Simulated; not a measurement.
**AlAs (F-43m): the HSE06 gap against the k mesh of the hybrid**

Wanted: the cheapest k mesh of the hybrid that holds the HSE06 gap of AlAs (F-43m).

Program: an electronic-structure code. Level of theory: DFT, HSE06, plane waves, PAW; PAW set soft_1. Results are calculated unless marked as measured.

Report form: the programs' logs are mostly left out.

## 1. Set-up

The structure is cubic, space group F-43m (No. 216). The conventional cell has a = 5.661 Å, b = 5.661 Å, c = 5.661 Å, α = 90.00°, β = 90.00°, γ = 90.00°. Nearest to Al lie 4 As at 2.45 Å. Nearest to As lie 4 Al at 2.45 Å. Farther neighbours are not listed.

The cell and positions come from the Crystallography Open Database and are kept as given unless a step says otherwise.

## 2. k mesh of the hybrid: 2×2×2

File input.yaml:

```yaml
crystal:
  lattice:
    - [0.0, 2.8304, 2.8304]
    - [2.8304, 0.0, 2.8304]
    - [2.8304, 2.8304, 0.0]
  atoms:
    - { symbol: Al, position: [0.0, 0.0, 0.0] }
    - { symbol: As, position: [0.25, 0.25, 0.25] }
kpoints:
  mp_grid: { grid: [2, 2, 2] }
  band_path:
    path:
      - [0.0, 0.0, 0.0]
      - [-0.5, -0.5, 0.0]
      - [-0.375, -0.375, 0.25]
      - [-0.375, 0.0, 0.375]
      - [0.0, 0.0, 0.5]
      - [-0.5, -0.25, 0.25]
    npoints: 1
hamiltonian:
  xc: hse06
  pseudopotentials: { kind: paw, paw: { folder: soft_1 } }
scf:
  occupations: { method: fixed }
  n_extra_bands: 4
output:
  eigenvalues: true
```

The run is started by

```bash
> dft run input.yaml --threads 3 --pin off --max-ram 92160MiB --backend cuda --events-out ev --progress --plain --runs-dir out --devices 1 --max-vram 13GiB
```

Elapsed: 7.1 s, on 1 × NVIDIA H100 80GB HBM3 (shared by 6 runs) with 3 threads of AMD EPYC 7R13 (Zen 3), shared host; peak memory 0.99 GiB.

This step gave:

```
gap                     : 2.193 eV
valence top at          : Γ
conduction bottom at    : X
least direct gap        : 3.260 eV
exact-exchange fraction : 0.25
```

The gap is indirect, with the least direct gap 1.07 eV higher.

## 3. k mesh of the hybrid: 4×4×4

Changes to input.yaml since step 2:

```diff
@@ -9,3 +9,3 @@
 kpoints:
-  mp_grid: { grid: [2, 2, 2] }
+  mp_grid: { grid: [4, 4, 4] }
   band_path:
@@ -27 +27,5 @@
   eigenvalues: true
+  write_density: true
+  write_potential: true
+  elf: true
+  volumetric_format: npy
```

The job ended after 16 s (1 × NVIDIA H100 80GB HBM3 (shared by 6 runs) with 3 threads; peak memory 1 GiB; 14 s of CPU time).

Numbers from this step:

```yaml
gap: 2.091 eV
valence_top_at: Γ
conduction_bottom_at: X
least_direct_gap: 2.990 eV
```

The gap is 2.091 eV, −0.102 eV from the run before at this level.

## 4. k mesh of the hybrid: 6×6×6

Changes to input.yaml since step 3:

```diff
@@ -9,3 +9,3 @@
 kpoints:
-  mp_grid: { grid: [4, 4, 4] }
+  mp_grid: { grid: [6, 6, 6] }
   band_path:
@@ -27,5 +27 @@
   eigenvalues: true
-  write_density: true
-  write_potential: true
-  elf: true
-  volumetric_format: npy
```

Wall time 12 s (1 × NVIDIA H100 80GB HBM3 (shared by 6 runs) with 3 threads); peak memory 1.2 GiB.

Numbers from this step:

```yaml
gap: 2.080 eV
valence_top_at: Γ
conduction_bottom_at: X
least_direct_gap: 2.955 eV
```

The gap is 2.080 eV, −0.011 eV from the run before at this level.

## 5. The series

Differences are against the last row; a negative gap means that bands overlap, and a run with a band path holds that path's time. Times are wall times on 1 × NVIDIA H100 80GB HBM3 (shared by 6 runs) with 3 threads of AMD EPYC 7R13 (Zen 3), shared host, good to a factor of about two.

| k mesh of the hybrid | gap (eV) | direct gap (eV) | gap error (eV) | energy error (meV/atom) | irreducible k | time |
| --- | --- | --- | --- | --- | --- | --- |
| 2×2×2 | 2.193 | 3.260 | +0.114 | +948.0 | 3 | 7.1 s |
| 4×4×4 | 2.091 | 2.990 | +0.011 | +46.7 | 8 | 16 s |
| 6×6×6 | 2.080 | 2.955 | +0.000 | +0.0 | 16 | 12 s |

## 6. Summary of results

| Property | Result |
| --- | --- |
| 2×2×2 | 2.193 eV |
| 4×4×4 | 2.091 eV |
| 6×6×6 | 2.080 eV |

The gap holds to 0.02 eV from 4×4×4 on. At 2×2×2 the gap is off by +0.114 eV and the energy by +948 meV/atom. The gap is read over the mesh and added points near the edges, so meshes differ mainly through the density and, for a hybrid, the exchange operator.

[Paths, hosts, dates, memory and timing lines, banners, echoed tables and standing remarks are left out of the program output.]

[Logs are printed without paths, hosts, clocks, repeated set-up lines and the standing remarks that a program may print on its own settings, such as how far it seeks lower states.]

[Runs of the session that timed out or met a known fault of the program may be left out.]

[Cells called generated may have been cut or substituted from an entry of the Crystallography Open Database or the Materials Project.]

[Hosts, paths, dates, database ids (printed as entryN), source tags and the programs' standing remarks are cut or masked in the printed files.]
